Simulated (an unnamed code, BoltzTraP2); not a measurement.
## Strain and the band edges of AgCl (Chlorargyrite)

Aim: how do the band edges of AgCl (Chlorargyrite) move and split under small strains? The cell was relaxed beforehand at this level; its volume lies 6.2 % under that of the starting entry.

Program: the unnamed code. Level of theory: DFT LDA, scalar-relativistic, plane waves, PAW. Results are calculated unless marked as measured.

The database entry behind the starting cell differs from later determinations by our own check (an axis about 1.4 % short against later determinations), so it need not match the best structure at ambient conditions.

## 1. The structure

The structure is cubic, space group Fm-3m (No. 225). The conventional cell has a = 5.354 Å, b = 5.354 Å, c = 5.354 Å, α = 90.00°, β = 90.00°, γ = 90.00°. Nearest to Ag lie 6 Cl at 2.68 Å. Cl has 6 Ag at 2.68 Å nearest. Farther neighbours and most contacts between anions are not listed.

## 2. Tighter thresholds

The runs that follow take small differences, which need a base closer to rest than an ordinary relaxation gives.

The input, input.yaml:

```yaml
crystal:
  lattice:
    - [0.0, 2.6770675491, 2.6770675491]
    - [2.6770675491, 0.0, 2.6770675491]
    - [2.6770675491, 2.6770675491, 0.0]
  atoms:
    - { symbol: Ag, position: [0.0, 0.0, 0.0] }
    - { symbol: Cl, position: [0.5, 0.5, 0.5] }
kpoints:
  mp_grid: { grid: [8, 8, 8] }
hamiltonian:
  xc: lda
scf:
  occupations: { method: fixed }
output:
  forces: true
  stress: true
  eigenvalues: true
relax:
  adjacent_minimum: "off"
  f_tol: 0.001
  max_steps: 60
  cell: { stress_tol: 0.01 }
```

Launch:

```sh
dft run input.yaml --threads 2 --pin off --max-ram 5120MiB --backend cpu --events-out ev --progress --plain --runs-dir out
```

Numbers of over 12 decimals in the logs are rounded to 6 here.

The log of the run:

```text
Engine: dft, aarch64-unknown-linux-gnu
Pseudopotentials: kind: paw
Pseudopotential: Ag, paw, valence charge 19, recommended cutoff 420 eV (normal), Ag.paw
Pseudopotential: Cl, paw, valence charge 7, recommended cutoff 420 eV (normal), Cl.paw
Functional definition: SPW92
  exchange = slater_x
  correlation = pw_c
Crystal: 2 atoms, lattice volume = 38.371 Å³
Basis set: ecut = 420 eV, 749 PW (Γ)
[...]
--- Relaxed structure (1 steps of the walk, 1 accepted, 1 SCFs on fresh bases) ---
  F+E_penalty+E_count = -8502.92785996 eV   max|allowed force component| = 4.700e-30 eV/Å   (the final SCF, on the basis selected at the relaxed cell)
  cell:  # Å, volume = 38.3714 Å³
    - [0.0, 2.6770675491, 2.6770675491]
    - [2.6770675491, 0.0, 2.6770675491]
    - [2.6770675491, 2.6770675491, 0.0]
  atoms:
    - { symbol: Ag, position: [0.0, 0.0, 0.0] }
    - { symbol: Cl, position: [0.5, 0.5, 0.5] }
[key lines of the parts left out:]
SCF converged after 5 iterations
Free energy (F): -8502.927860 eV
Fermi energy:    9.695937 eV
P = ⅓ Tr σ = 0.0025 GPa (0.025 kbar)
```

Run time: 1.3 s. Hardware: 2 threads of Arm Neoverse V2, shared host; peak memory 0.29 GiB.

Little changed from the start: no atom moved by 0.005 Å and no cell edge by 0.1 %.

This step gave:

```yaml
free_energy: -8502.9279 eV
pressure: 0.002508 GPa
energy_per_atom: -4251.4639 eV
volume_per_atom: 19.19 Å³
vbm_k: 0, 0, -0.5
cbm_k: 0, 0, 0
gap_on_the_ground_state_mesh: 0.6267 eV
direct_gap_on_the_ground_state_mesh: 3.340 eV
```

## 3. Effective masses

Central differences along 13 directions give the curvature at each extremum. Two step lengths are used, which the caption names.

input.yaml, the sections that differ from step 2:

```yaml
scf:
  occupations: { method: gaussian, width: 0.01 }
  n_extra_bands: 8
output:
  eigenvalues: true
  eigenstates:
    kpoints:
      - [0.0, 0.0, 0.0]
      - [0.0, 0.003408548, 0.003408548]
      - [0.003408548, 0.0, 0.003408548]
      - [0.003408548, 0.003408548, 0.0]
      - [0.002410208, 0.002410208, 0.004820415]
      - [-0.002410208, 0.002410208, 0.0]
      - [0.002410208, 0.004820415, 0.002410208]
      - [-0.002410208, 0.0, 0.002410208]
      [... 98 more points cut here ...]
checkpoint:
  read: start.run
  write: ck
  compress: false
  write_wavefunctions: false
  write_every: 100000
# crystal, kpoints, hamiltonian: as in step 2
# relax: removed
```

The log of the run:

```text
[...]
Crystal: 2 atoms, lattice volume = 38.371 Å³
Basis set: ecut = 420 eV, 749 PW (Γ)
Bands: 21, of which v1, the nominal top of the filled ones, is band 13 counted from 1 (12 counted from 0)
Symmetry: 48 space group operations
[...]
k-points: 29 of 512
[...]
--- Band table (eV; the first three rows and the last of 29) ---
  k-point 0: bands = [... 9 lower, 6.7387, 6.9417, 6.9417, 6.9417, 10.3226, 20.2021, 20.2021, 20.2021, ... 4 higher]
  k-point 1: bands = [... 9 lower, 6.7643, 7.0743, 7.7911, 7.7911, 11.1309, 18.8146, 19.9095, 19.9095, ... 4 higher]
  k-point 2: bands = [... 9 lower, 6.9319, 7.2501, 8.7041, 8.7041, 12.5233, 17.2198, 18.5602, 18.5602, ... 4 higher]
  k-point 28: bands = [... 9 lower, 7.2824, 7.3411, 7.3763, 8.1651, 13.8171, 17.3519, 17.3519, 17.4719, ... 4 higher]
[key lines of the parts left out:]
SCF converged after 2 iterations
Free energy (F): -8502.927860 eV
Fermi energy:    10.009440 eV
```

Run time: 2.2 s. Hardware: 2 threads; peak memory 0.28 GiB.

Numbers from this step:

* gap: 0.6267 eV
* least direct gap at the extrema: 3.381 eV

Principal masses from central differences at 0.008 and 0.03 1/Å; none where several bands meet, where no mass tensor could be fitted or where the gap at the point is too small for a parabola. Band extrema:

```tsv
band	point	k1	k2	k3	valleys in the zone	degeneracy	E - E_VBM (eV)	direct gap there (eV)	m1 (m_e)	m2 (m_e)	m3 (m_e)	DOS mass of one valley (m_e)	conductivity mass (m_e)	non-parabolicity (1/eV)
conduction	Γ	0	0	0	1	1	0.6267	3.381	0.245	0.245	0.245	0.245	0.245	-
valence	L	0	0	-0.5	4	2	0	3.652	-	-	-	-	-	-
```

The refined gap is 0.627 eV, within a few meV of the value on the ground-state mesh.

## 4. Strained cell: uniform, +0.5 %

Uniform scaling of the cell gives the volume potentials and the stiffness against it.

The cell differs from the one that the last finished run ended in (a 3.786 → 3.805 Å, b 3.786 → 3.805 Å, c 3.786 → 3.805 Å).

The input, input.yaml:

```yaml
crystal:
  lattice:
    - [0.0, 2.6904528868, 2.6904528868]
    - [2.6904528868, 0.0, 2.6904528868]
    - [2.6904528868, 2.6904528868, 0.0]
  atoms:
    - { symbol: Ag, position: [0.0, 0.0, 0.0] }
    - { symbol: Cl, position: [0.5, 0.5, 0.5] }
kpoints:
  mp_grid: { grid: [8, 8, 8] }
hamiltonian:
  xc: lda
scf:
  occupations: { method: gaussian, width: 0.01 }
  n_extra_bands: 7
output:
  forces: true
  stress: true
  eigenvalues: true
  eigenstates:
    kpoints:
      - [0.0, 0.0, 0.0]
      - [0.0, 0.5, 0.0]
      - [0.5, 0.0, 0.0]
      - [0.0, 0.0, 0.5]
      - [0.5, 0.5, 0.5]
  write_potential: true
  volumetric_format: npy
```

The log of the run:

```text
[...]
Crystal: 2 atoms, lattice volume = 38.950 Å³
Basis set: ecut = 420 eV, 749 PW (Γ)
Bands: 20, of which v1, the nominal top of the filled ones, is band 13 counted from 1 (12 counted from 0)
Symmetry: 48 space group operations
[...]
k-points: 29 of 512
[...]
k-point 0: bands = [... 9 lower, 6.5308, 6.7252, 6.7252, 6.7252, 10.0348, 19.9293, 19.9293, 19.9293, ... 3 higher]
  k-point 1: bands = [... 9 lower, 6.5554, 6.8547, 7.5577, 7.5577, 10.8351, 18.5477, 19.6318, 19.6318, ... 3 higher]
  k-point 2: bands = [... 9 lower, 6.7172, 7.0259, 8.4490, 8.4490, 12.2206, 16.9428, 18.2862, 18.2862, ... 3 higher]
  k-point 28: bands = [... 9 lower, 7.0576, 7.1122, 7.1393, 7.9270, 13.5121, 17.0702, 17.0702, 17.1815, ... 3 higher]
[key lines of the parts left out:]
SCF converged after 7 iterations
Free energy (F): -8502.926037 eV
Fermi energy:    9.724338 eV
P = ⅓ Tr σ = -0.9971 GPa (-9.971 kbar)
```

Run time: 0.99 s. Hardware: 2 threads; peak memory 0.28 GiB.

From the run's Fermi level; bands 1 to 13 are filled. Levels at the listed points:

```tsv
k1	k2	k3	band 11 (eV)	band 12 (eV)	band 13 (eV)	band 14 (eV)	band 15 (eV)	band 16 (eV)
0	0	0	-2.999	-2.999	-2.999	0.3105	10.21	10.21
0	0.5	0	-2.393	-0.3108	-0.3108	3.386	6.524	6.877
0.5	0	0	-2.393	-0.3108	-0.3108	3.386	6.524	6.877
0	0	0.5	-2.393	-0.3108	-0.3108	3.386	6.524	6.877
0.5	0.5	0.5	-2.393	-0.3108	-0.3108	3.386	6.524	6.877
```

The pressure is -1.00 GPa.

The run ends at a pressure of -1.00 GPa.

## 5. Strained cell: uniform, -0.5 %

The same strain reversed: the difference of the two runs gives the linear term.

The cell differs from the one that the last finished run ended in (a 3.805 → 3.767 Å, b 3.805 → 3.767 Å, c 3.805 → 3.767 Å).

Changes to input.yaml since step 4:

```diff
@@ -2,5 +2,5 @@
   lattice:
-    - [0.0, 2.6904528868, 2.6904528868]
-    - [2.6904528868, 0.0, 2.6904528868]
-    - [2.6904528868, 2.6904528868, 0.0]
+    - [0.0, 2.6636822114, 2.6636822114]
+    - [2.6636822114, 0.0, 2.6636822114]
+    - [2.6636822114, 2.6636822114, 0.0]
   atoms:
```

The log of the run:

```text
[...]
Crystal: 2 atoms, lattice volume = 37.799 Å³
Basis set: ecut = 420 eV, 725 PW (Γ)
Bands: 20, of which v1, the nominal top of the filled ones, is band 13 counted from 1 (12 counted from 0)
Symmetry: 48 space group operations
[...]
k-points: 29 of 512
[...]
k-point 0: bands = [... 9 lower, 6.9499, 7.1632, 7.1632, 7.1632, 10.6177, 20.4805, 20.4805, 20.4805, ... 3 higher]
  k-point 1: bands = [... 9 lower, 6.9766, 7.2981, 8.0291, 8.0291, 11.4340, 19.0864, 20.1922, 20.1922, ... 3 higher]
  k-point 2: bands = [... 9 lower, 7.1502, 7.4783, 8.9644, 8.9644, 12.8326, 17.5021, 18.8393, 18.8393, ... 3 higher]
  k-point 28: bands = [... 9 lower, 7.5111, 7.5742, 7.6178, 8.4076, 14.1284, 17.6385, 17.6385, 17.7681, ... 3 higher]
[key lines of the parts left out:]
SCF converged after 7 iterations
Free energy (F): -8502.925937 eV
Fermi energy:    10.301189 eV
P = ⅓ Tr σ = 1.0887 GPa (10.887 kbar)
```

The job ended after 0.99 s (2 threads; peak memory 0.28 GiB).

From the run's Fermi level; bands 1 to 13 are filled. Levels at the listed points:

```tsv
k1	k2	k3	band 11 (eV)	band 12 (eV)	band 13 (eV)	band 14 (eV)	band 15 (eV)	band 16 (eV)
0	0	0	-3.138	-3.138	-3.138	0.3165	10.18	10.18
0	0.5	0	-2.498	-0.3168	-0.3168	3.288	6.704	6.798
0.5	0	0	-2.498	-0.3168	-0.3168	3.288	6.704	6.798
0	0	0.5	-2.498	-0.3168	-0.3168	3.288	6.704	6.798
0.5	0.5	0.5	-2.498	-0.3168	-0.3168	3.288	6.704	6.798
```

The pressure is 1.09 GPa.

The run ends at a pressure of 1.09 GPa.

## 6. Strained cell: along z, +0.5 %

A stretch along z lowers the symmetry: it can split degenerate edges and shift valleys on the z axis against those on x and y.

The cell differs from the one that the last finished run ended in (a 3.767 → 3.795 Å, b 3.767 → 3.795 Å, c 3.767 → 3.786 Å).

Changes to input.yaml since step 5:

```diff
@@ -2,5 +2,5 @@
   lattice:
-    - [0.0, 2.6636822114, 2.6636822114]
-    - [2.6636822114, 0.0, 2.6636822114]
-    - [2.6636822114, 2.6636822114, 0.0]
+    - [0.0, 2.6770675491, 2.6904528868]
+    - [2.6770675491, 0.0, 2.6904528868]
+    - [2.6770675491, 2.6770675491, 0.0]
   atoms:
```

The log of the run:

```text
[...]
Crystal: 2 atoms, lattice volume = 38.563 Å³
Basis set: ecut = 420 eV, 749 PW (Γ)
Bands: 20, of which v1, the nominal top of the filled ones, is band 13 counted from 1 (12 counted from 0)
Symmetry: 16 space group operations
[...]
k-points: 59 of 512
[...]
k-point 0: bands = [... 9 lower, 6.6703, 6.8628, 6.8628, 6.8815, 10.2263, 20.1036, 20.1145, 20.1145, ... 3 higher]
  k-point 1: bands = [... 9 lower, 6.6982, 7.0007, 7.7121, 7.7137, 11.0319, 18.7251, 19.7992, 19.8339, ... 3 higher]
  k-point 2: bands = [... 9 lower, 6.8619, 7.1750, 8.6112, 8.6261, 12.4221, 17.1265, 18.4383, 18.4994, ... 3 higher]
  k-point 58: bands = [... 9 lower, 6.9079, 7.2644, 7.2644, 7.4257, 11.5107, 17.2683, 18.3032, 21.3935, ... 3 higher]
[key lines of the parts left out:]
SCF converged after 7 iterations
Free energy (F): -8502.927575 eV
Fermi energy:    9.922791 eV
P = ⅓ Tr σ = -0.3361 GPa (-3.361 kbar)
```

Run time: 1.6 s. Hardware: 2 threads; peak memory 0.31 GiB.

From the run's Fermi level; bands 1 to 13 are filled. Levels at the listed points:

```tsv
k1	k2	k3	band 11 (eV)	band 12 (eV)	band 13 (eV)	band 14 (eV)	band 15 (eV)	band 16 (eV)
0	0	0	-3.06	-3.06	-3.041	0.3035	10.18	10.19
0	0.5	0	-2.436	-0.3392	-0.3037	3.346	6.575	6.816
0.5	0	0	-2.436	-0.3392	-0.3037	3.346	6.575	6.816
0	0	0.5	-2.436	-0.3392	-0.3037	3.346	6.575	6.816
0.5	0.5	0.5	-2.436	-0.3392	-0.3037	3.346	6.575	6.816
```

At this level the gap is 0.61 eV on the k-mesh of the self-consistent run, which can miss the band edges.

## 7. Strained cell: along z, -0.5 %

The opposite sign, so that central differences cancel the even orders.

The cell differs from the one that the last finished run ended in (a 3.795 → 3.776 Å, b 3.795 → 3.776 Å, γ 59.8 → 60.2°).

Changes to input.yaml since step 6:

```diff
@@ -2,4 +2,4 @@
   lattice:
-    - [0.0, 2.6770675491, 2.6904528868]
-    - [2.6770675491, 0.0, 2.6904528868]
+    - [0.0, 2.6770675491, 2.6636822114]
+    - [2.6770675491, 0.0, 2.6636822114]
     - [2.6770675491, 2.6770675491, 0.0]
```

The log of the run:

```text
[...]
Crystal: 2 atoms, lattice volume = 38.180 Å³
Basis set: ecut = 420 eV, 733 PW (Γ)
Bands: 20, of which v1, the nominal top of the filled ones, is band 13 counted from 1 (12 counted from 0)
Symmetry: 16 space group operations
[...]
k-points: 59 of 512
[...]
k-point 0: bands = [... 9 lower, 6.8101, 7.0023, 7.0214, 7.0214, 10.4206, 20.2912, 20.2912, 20.3016, ... 3 higher]
  k-point 1: bands = [... 9 lower, 6.8387, 7.1485, 7.8692, 7.8708, 11.2316, 18.9047, 19.9861, 20.0206, ... 3 higher]
  k-point 2: bands = [... 9 lower, 7.0063, 7.3258, 8.7830, 8.7979, 12.6261, 17.3129, 18.6217, 18.6848, ... 3 higher]
  k-point 58: bands = [... 9 lower, 7.0663, 7.4172, 7.4172, 7.5930, 11.6691, 17.3992, 18.5926, 21.5915, ... 3 higher]
[key lines of the parts left out:]
SCF converged after 7 iterations
Free energy (F): -8502.927558 eV
Fermi energy:    10.115153 eV
P = ⅓ Tr σ = 0.3586 GPa (3.586 kbar)
```

Elapsed: 1.5 s, on 2 threads; peak memory 0.31 GiB.

From the run's Fermi level; bands 1 to 13 are filled. Levels at the listed points:

```tsv
k1	k2	k3	band 11 (eV)	band 12 (eV)	band 13 (eV)	band 14 (eV)	band 15 (eV)	band 16 (eV)
0	0	0	-3.113	-3.094	-3.094	0.3054	10.18	10.18
0	0.5	0	-2.471	-0.3415	-0.3056	3.313	6.635	6.789
0.5	0	0	-2.471	-0.3415	-0.3056	3.313	6.635	6.789
0	0	0.5	-2.471	-0.3415	-0.3056	3.313	6.635	6.789
0.5	0.5	0.5	-2.471	-0.3415	-0.3056	3.313	6.635	6.789
```

The run ends at a pressure of 0.36 GPa.

(Continued in part 2 of 2.)

[Launcher and loader lines and one remark on files are left out of these logs.]

[Logs are printed without paths, hosts, clocks, repeated set-up lines and the standing remarks that a program may print on its own settings, such as how far it seeks lower states.]

[Hosts, paths, dates, database ids (printed as entryN), source tags and the programs' standing remarks are cut or masked in the printed files.]
